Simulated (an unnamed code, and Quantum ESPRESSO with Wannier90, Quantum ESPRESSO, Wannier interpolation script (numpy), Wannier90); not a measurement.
**Do two codes agree on the Hall response of LiPt?**

Aim: run one cell of LiPt through two programs and see how far the Hall conductivities agree.

Calculated with the unnamed code, and Quantum ESPRESSO with Wannier90; PBE, plane waves, spinors with spin–orbit coupling; Wannier interpolation.

Report form: the programs' logs are mostly left out.

## Step 1: The starting structure

The structure is hexagonal, space group P-6m2 (No. 187). The conventional cell has a = 2.728 Å, b = 2.728 Å, c = 4.226 Å, α = 90.00°, β = 90.00°, γ = 120.00°. Nearest to Li lie 6 Pt at 2.64 Å and 6 Li at 2.73 Å. Nearest to Pt lie 6 Li at 2.64 Å and 6 Pt at 2.73 Å. Farther neighbours are not listed.

The cell is taken from the Crystallography Open Database. 

## Step 2: The state with spin–orbit coupling, the unnamed code

A spin Hall current needs spin–orbit coupling here, so the states are spinors from the start. The run fixes the density and the energy scale for the windows of the Wannier step. A path through the zone is solved too, as a test for the model.

Contents of input.yaml:

```yaml
crystal:
  lattice:
    - [2.728, 0.0, 0.0]
    - [-1.364, 2.3625173015, 0.0]
    - [0.0, 0.0, 4.226]
  atoms:
    - { symbol: Li, position: [0.0, 0.0, 0.5] }
    - { symbol: Pt, position: [0.6666666667, 0.3333333333, 0.0] }
kpoints:
  mp_grid: { grid: [9, 9, 5] }
  band_path:
    path:
      - [0.0, 0.0, 0.0]
      - [0.5, 0.0, 0.0]
      - [0.3333333333, 0.3333333333, 0.0]
      - [0.0, 0.0, 0.0]
      - [0.0, 0.0, 0.5]
      - [0.5, 0.0, 0.5]
    npoints: 15
scf:
  occupations: { method: fermi_dirac, width: 0.05 }
  n_extra_bands: 17
  max_iter: 120
hamiltonian:
  xc: pbe
magnetization:
  noncollinear: true
  spin_orbit: true
output:
  write_bands: true
  eigenvalues: true
checkpoint:
  write: ck
```

Launch:

```
$ dft run input.yaml --threads 2 --pin off --max-ram 6144MiB --backend cpu --events-out ev --progress --plain --runs-dir out
```

Run time: 7.3 s. Hardware: 2 threads of Arm Neoverse V2, shared host; peak memory 0.39 GiB.

Numbers from this step:

```
Fermi energy : 14.22 eV
```

The run, held to time reversal, converged; its Fermi energy lies at 14.22 eV on this program's zero.

## Step 3: The Wannier set

The dense sums are done on a tight-binding model made from this coarse mesh. The frozen window covers the Fermi energy, where the model has to be best; the outer window reaches high to give the trial orbitals states to project on.

Trial orbitals: Li 2s, Li 2p, Pt 6s, Pt 6p and Pt 5d (26 spinor functions). The windows are counted from the Fermi energy of the run before: outer to 43.6 eV above it, frozen to 3.0 eV.

input.yaml, the sections that differ from step 2:

```yaml
kpoints:
  mp_grid: { grid: [9, 9, 5] }
checkpoint:
  read: ck
output:
  wannier:
    kmesh: [6, 6, 3]
    projections:
      - { species: Li, l: s, shell: 2 }
      - { species: Li, l: p, shell: 2 }
      - { species: Pt, l: s, shell: 6 }
      - { species: Pt, l: p, shell: 6 }
      - { species: Pt, l: d, shell: 5 }
    seedname: w
    disentanglement: { window: [5.69, 57.84], frozen_window: [5.69, 17.22] }
# crystal, scf, hamiltonian, magnetization: as in step 2
```

It took 15 s on 2 threads; peak memory 0.61 GiB; 29 s of CPU time.

The run wrote the overlaps, projections and energies for the next step.

## Step 4: Sums over the zone

Now the model is summed over the zone. Several meshes show the convergence; the finer ones use the symmetry of the state to skip equivalent points.

A script picks the subspace from the projections, lowers the spread by a short descent, and takes spin and orbital operators from the orthonormalised projections. Pairs of states closer than 0.02 eV are damped in the spin and orbital sums (the key broadening serves the optics alone). Meshes are rounded to multiples of the Wannier mesh, and the results are averaged over the point group, which imposes its zeros and equalities. The tops of the windows are set anew from the energies on the Wannier mesh. 

Contents of berry.in:

```
seed = w
model = projections
fermi_energy = 14.21677
temperature = 300
threads = 2
electrons = 11
meshes = 36 36 18  72 72 36  108 108 54
reduce_mesh = true
outer_window = 5.69 55.64
frozen_window = 5.69 17.22
subspace_iterations = 15
spread_steps = 150
start = atomic
broadening = 0.1
plane = -0.5 -0.5 -0.0  1 0 0  0 1 0
plane_points = 61
node_window = 0.2
node_mesh = 14
bands_file = bands.tsv
path = 0 0 0  0.5 -0 0  0.33333333 0.33333333 0  0 0 0  0 0 0.5  0.5 -0 0.5
check_window = 1.5
```

Launch:

```
$ python berry.py berry.in
```

It took 67 s on 2 threads; peak memory 0.37 GiB; 1.9 min of CPU time.

The model follows the run's bands within 1.5 eV of the Fermi energy to 18 meV r.m.s. and 61 meV at worst, inside the 50 and 400 meV that were set as limits.

On the meshes from coarse to fine the spin Hall component z:xy at 300 K reads 248, 318 and 339 (hbar/e) S/cm. The last step changes it by about 6 %.

T = 300 K, mesh [108, 108, 54]. Spin Hall conductivity against shift of the Fermi energy, zero at the neutral filling; values in (hbar/e) S/cm:

| shift of the Fermi energy (eV) | z:xy | x:yz | y:zx |
| --- | --- | --- | --- |
| -1.50 | 162 | 174 | 275 |
| -1.40 | 286 | 211 | 242 |
| -1.30 | 456 | 931 | 236 |
| -1.20 | 296 | 1367 | 212 |
| -1.10 | 702 | 1101 | 100 |
| -1.00 | 966 | 1005 | 61.8 |
| -0.90 | 1012 | 1027 | 51.3 |
| -0.80 | 940 | 964 | 51.6 |
| -0.65 | 914 | 1044 | 53.7 |
| -0.55 | 734 | 895 | 61 |
| -0.45 | 644 | 904 | 79.1 |
| -0.35 | 621 | 1013 | 73.8 |
| -0.25 | 516 | 958 | 46.1 |
| -0.15 | 447 | 903 | 18.7 |
| -0.05 | 438 | 984 | -9.7 |
| 0.00 | 339 | 860 | -22.4 |
| 0.05 | 299 | 903 | -31 |
| 0.15 | 209 | 863 | -30.8 |
| 0.25 | 156 | 973 | -31.9 |
| 0.35 | -42.2 | 927 | -36 |
| 0.45 | -104 | 1003 | -60 |
| 0.55 | 429 | 1167 | -85.9 |
| 0.65 | 435 | 1060 | -68.6 |
| 0.80 | 390 | 924 | -63.3 |
| 0.90 | 424 | 867 | -59.9 |
| 1.00 | 438 | 832 | -51.5 |
| 1.10 | 386 | 802 | -32.1 |
| 1.20 | 422 | 895 | -19.8 |
| 1.30 | 417 | 976 | 7.3 |
| 1.40 | 375 | 989 | 27.2 |
| 1.50 | 382 | 1002 | 21.4 |

## Step 5: The state with spin–orbit coupling, Quantum ESPRESSO

The second program starts from the same cell.

Contents of scf.in:

```
&control
  calculation = 'scf', prefix = 'w', outdir = './tmp', pseudo_dir = './pseudo'
/
&system
  ibrav = 0, nat = 2, ntyp = 2
  ecutwfc = 71
  occupations = 'smearing', smearing = 'fd', degauss = 0.003675
  nbnd = 39
  noncolin = .true., lspinorb = .true.
/
&electrons
  conv_thr = 1e-09, mixing_beta = 0.4, mixing_mode = 'plain', electron_maxstep = 100
/
CELL_PARAMETERS angstrom
 2.72800000 0.00000000 0.00000000
 -1.36400000 2.36251730 0.00000000
 0.00000000 0.00000000 4.22600000
ATOMIC_SPECIES
 Li 1.0 Li.upf
 Pt 1.0 Pt.upf
ATOMIC_POSITIONS crystal
 Li 0.00000000 0.00000000 0.50000000
 Pt 0.66666667 0.33333333 0.00000000
K_POINTS automatic
 9 9 5 0 0 0
```

Launch:

```
$ OMP_NUM_THREADS=1 mpirun -n 2 pw.x -nk 2 -in scf.in > scf.out
```

Numbers from this step:

* Fermi energy: 14.26 eV

The run, held to time reversal, converged; its Fermi energy lies at 14.26 eV on this program's zero.

## Step 6: Non-self-consistent run

This interface needs every point of a uniform mesh, without symmetry, and many empty states for the outer window.

Contents of nscf.in:

```
&control
  calculation = 'nscf', prefix = 'w', outdir = './tmp', pseudo_dir = './pseudo', verbosity = 'low'
/
&system
  ibrav = 0, nat = 2, ntyp = 2
  ecutwfc = 71
  occupations = 'smearing', smearing = 'fd', degauss = 0.003675
  nbnd = 64
  noncolin = .true., lspinorb = .true.
  nosym = .true., noinv = .true.
/
&electrons
  conv_thr = 1e-09, mixing_beta = 0.4, mixing_mode = 'plain', electron_maxstep = 100, diago_full_acc = .true.
/
CELL_PARAMETERS angstrom
 2.72800000 0.00000000 0.00000000
 -1.36400000 2.36251730 0.00000000
 0.00000000 0.00000000 4.22600000
ATOMIC_SPECIES
 Li 1.0 Li.upf
 Pt 1.0 Pt.upf
ATOMIC_POSITIONS crystal
 Li 0.00000000 0.00000000 0.50000000
 Pt 0.66666667 0.33333333 0.00000000
K_POINTS crystal
108
 0.0000000000 0.0000000000 0.0000000000 0.00925926
 0.0000000000 0.0000000000 0.3333333333 0.00925926
 0.0000000000 0.0000000000 0.6666666667 0.00925926
 ... (the rest of the uniform mesh)
```

Launch:

```
$ OMP_NUM_THREADS=1 mpirun -n 2 pw.x -nk 2 -in nscf.in > nscf.out
```

## Step 7: The interface to Wannier90

Overlaps between neighbouring points give spreads and the position operator; the spin matrices serve the spin current.

Contents of pw2wan.in:

```
&inputpp
  outdir = './tmp', prefix = 'w', seedname = 'w'
  write_mmn = .true., write_amn = .true., write_spn = .true., spn_formatted = .true.
/
```

Launch:

```
$ OMP_NUM_THREADS=1 mpirun -n 2 pw2wannier90.x -in pw2wan.in > pw2wannier90.out
```

## Step 8: Wannier90

The subspace is chosen for smoothness across the zone with the frozen states kept; with no localisation steps the functions are the projections of the trial orbitals on that subspace.

Contents of w.win:

```
num_wann = 26
num_bands = 54
exclude_bands = 1-10
dis_win_max = 51.73
dis_froz_max = 17.26
dis_num_iter = 40
dis_conv_tol = 1e-7
dis_mix_ratio = 0.8
num_iter = 0
conv_tol = 1e-6
conv_window = 4
num_print_cycles = 50
guiding_centres = true
spinors = true
spn_formatted = true
write_u_matrices = true
begin projections
f=0.000000,0.000000,0.500000:s;p
f=0.666667,0.333333,0.000000:s;p;d
end projections
begin unit_cell_cart
ang
 2.72800000 0.00000000 0.00000000
 -1.36400000 2.36251730 0.00000000
 0.00000000 0.00000000 4.22600000
end unit_cell_cart
begin atoms_frac
Li 0.00000000 0.00000000 0.50000000
Pt 0.66666667 0.33333333 0.00000000
end atoms_frac
mp_grid = 6 6 3
begin kpoints
 0.0000000000 0.0000000000 0.0000000000
 0.0000000000 0.0000000000 0.3333333333
 0.0000000000 0.0000000000 0.6666666667
 ... (the rest of the uniform mesh)
end kpoints
```

Launch:

```
$ OMP_NUM_THREADS=1 mpirun -n 2 wannier90.x w > wannier90.out
```

Wannier90's subspace iteration was stopped at its cap, which is common practice; the check of the interpolation is the first test of the model.

Read from the output:

```yaml
gauge_invariant_spread: 21.12 Å²
diagonal_spread: 0.02775 Å²
off_diagonal_spread: 14.52 Å²
total_spread: 35.67 Å²
```

Interpolated by postw90 (geninterp) along a path through the zone, the model misses the run's bands near the Fermi energy by 20 meV r.m.s. (68 meV at most).

## Step 9: Berry-phase sums

The same sums are made on Wannier90's model.

A script takes Wannier90's subspace and gauge as they are, with no iterations of its own, and reads the exact spin matrices. Pairs of states closer than 0.02 eV are damped in the spin and orbital sums (the key broadening serves the optics alone). Meshes are rounded to multiples of the Wannier mesh, and the results are averaged over the point group, which imposes its zeros and equalities. The key l_leaves_out drops the listed p shells from the orbital operator. 

Contents of berry.in:

```
seed = w
model = wannier90
reduce_mesh = true
fermi_energy = 14.26337
temperature = 300
threads = 2
electrons = 11
meshes = 36 36 18  72 72 36  108 108 54
outer_window = 5.68 51.73
frozen_window = 5.68 17.26
l_leaves_out = 2 4  # p shells of the metals
broadening = 0.05
plane = -0.5 -0.5 -0.0  1 0 0  0 1 0
plane_points = 61
node_window = 0.2
node_mesh = 14
```

Launch:

```
$ python berry.py berry.in
```

Run time: 56 s. Hardware: 2 threads; peak memory 0.32 GiB.

The model follows the run's bands within 1.5 eV of the Fermi energy to 20 meV r.m.s. and 68 meV at worst, inside the 50 and 400 meV that were set as limits.

On the meshes from coarse to fine the spin Hall component z:xy at 300 K reads 274, 340 and 346 (hbar/e) S/cm. The last step changes it by about 2 %.

## Step 10: The two chains compared

Potentials: PAW in the unnamed code, norm-conserving in Quantum ESPRESSO. Cutoffs 420 and 966 eV, self-consistent meshes 9×9×5 and 9×9×5, smearing 0.05 and 0.05 eV.

| quantity | unnamed code | Quantum ESPRESSO |
| --- | --- | --- |
| spin Hall conductivity ((hbar/e) S/cm) | 339 | 346 |
| miss along the path near the Fermi energy, r.m.s. (eV) | 0.01826 | 0.0197 |

The runs together, line x:yz. Spin Hall conductivity, x:yz against shift of the Fermi energy, zero at the neutral filling; values in (hbar/e) S/cm:

| shift of the Fermi energy (eV) | unnamed code | Quantum ESPRESSO |
| --- | --- | --- |
| -1.50 | 174 | 146 |
| -1.35 | 495 | 588 |
| -1.20 | 1367 | 1301 |
| -1.05 | 990 | 944 |
| -0.95 | 933 | 902 |
| -0.80 | 964 | 990 |
| -0.65 | 1044 | 1060 |
| -0.50 | 1078 | 1030 |
| -0.35 | 1013 | 940 |
| -0.20 | 986 | 929 |
| -0.05 | 984 | 915 |
| 0.00 | 860 | 821 |
| 0.05 | 903 | 890 |
| 0.20 | 896 | 884 |
| 0.35 | 927 | 926 |
| 0.50 | 1072 | 1064 |
| 0.65 | 1060 | 1035 |
| 0.80 | 924 | 934 |
| 0.95 | 810 | 842 |
| 1.05 | 806 | 778 |
| 1.20 | 895 | 763 |
| 1.35 | 988 | 906 |
| 1.50 | 1002 | 995 |

## Step 11: Size in conductance quanta

The volume an atom is 13.62 Å³, and its cube root, d = 2.39 Å, serves as a length scale. One conductance quantum over that length gives (e²/h)/d = 3.874×10⁻⁵ S / 2.39×10⁻⁸ cm = 1621 S/cm. The computed 346 (ħ/e) × S/cm is 0.21 of that. For a sample with a resistivity of 50 μΩ cm (σ = 2×10⁴ S/cm, a value assumed for the example) the spin Hall angle, θ = (2e/ħ) σ_s/σ, would be 2 × 346/20000 = 3.5 %; authors who leave out the factor 2 quote half of that.

## Step 12: Results

| Item | Value |
| --- | --- |
| spin Hall conductivity, the unnamed code | 339 (hbar/e) S/cm |
| spin Hall conductivity, Quantum ESPRESSO | 346 (hbar/e) S/cm |

What this shows: The spin Hall conductivities, 339 and 346, differ by 2.0 % of the larger, which lies inside the last mesh step of the sums (21), so no difference between the programs is shown. Over the scan the two curves (x:yz) lie furthest apart at a shift of 1.20 eV (895 against 763), which is 9.7 % of the larger curve's peak. Both models are summed by one script on like meshes, so this tests the states and the Wannier functions, not the sum. The spin operators differ too: projected for the unnamed code, exact for Quantum ESPRESSO. postw90, at 0 K, on coarse meshes and at the typed Fermi energy, gives a spin Hall component z:xy of 116 on 24×24×12; sums at 0 K on such meshes scatter, so these are rough checks. Only the intrinsic part is computed; wherever there are carriers, scattering adds side-jump and skew parts of either sign.

[Logs and program files are shortened in this print: banners, set-up blocks, solver, clock and traceback lines can be left out without a mark of their own.]

[Logs are printed without paths, hosts, clocks, repeated set-up lines and the standing remarks that a program may print on its own settings, such as how far it seeks lower states.]

[Hosts, paths, dates, database ids (printed as entryN), source tags and the programs' standing remarks are cut or masked in the printed files.]

[Where a cell is said to come from a database of computed structures, the database is the Materials Project.]

[Lattice constants of own cells that a recipe calls measured were typed without a cited source.]

[This study's Quantum ESPRESSO runs used version 7.5.]
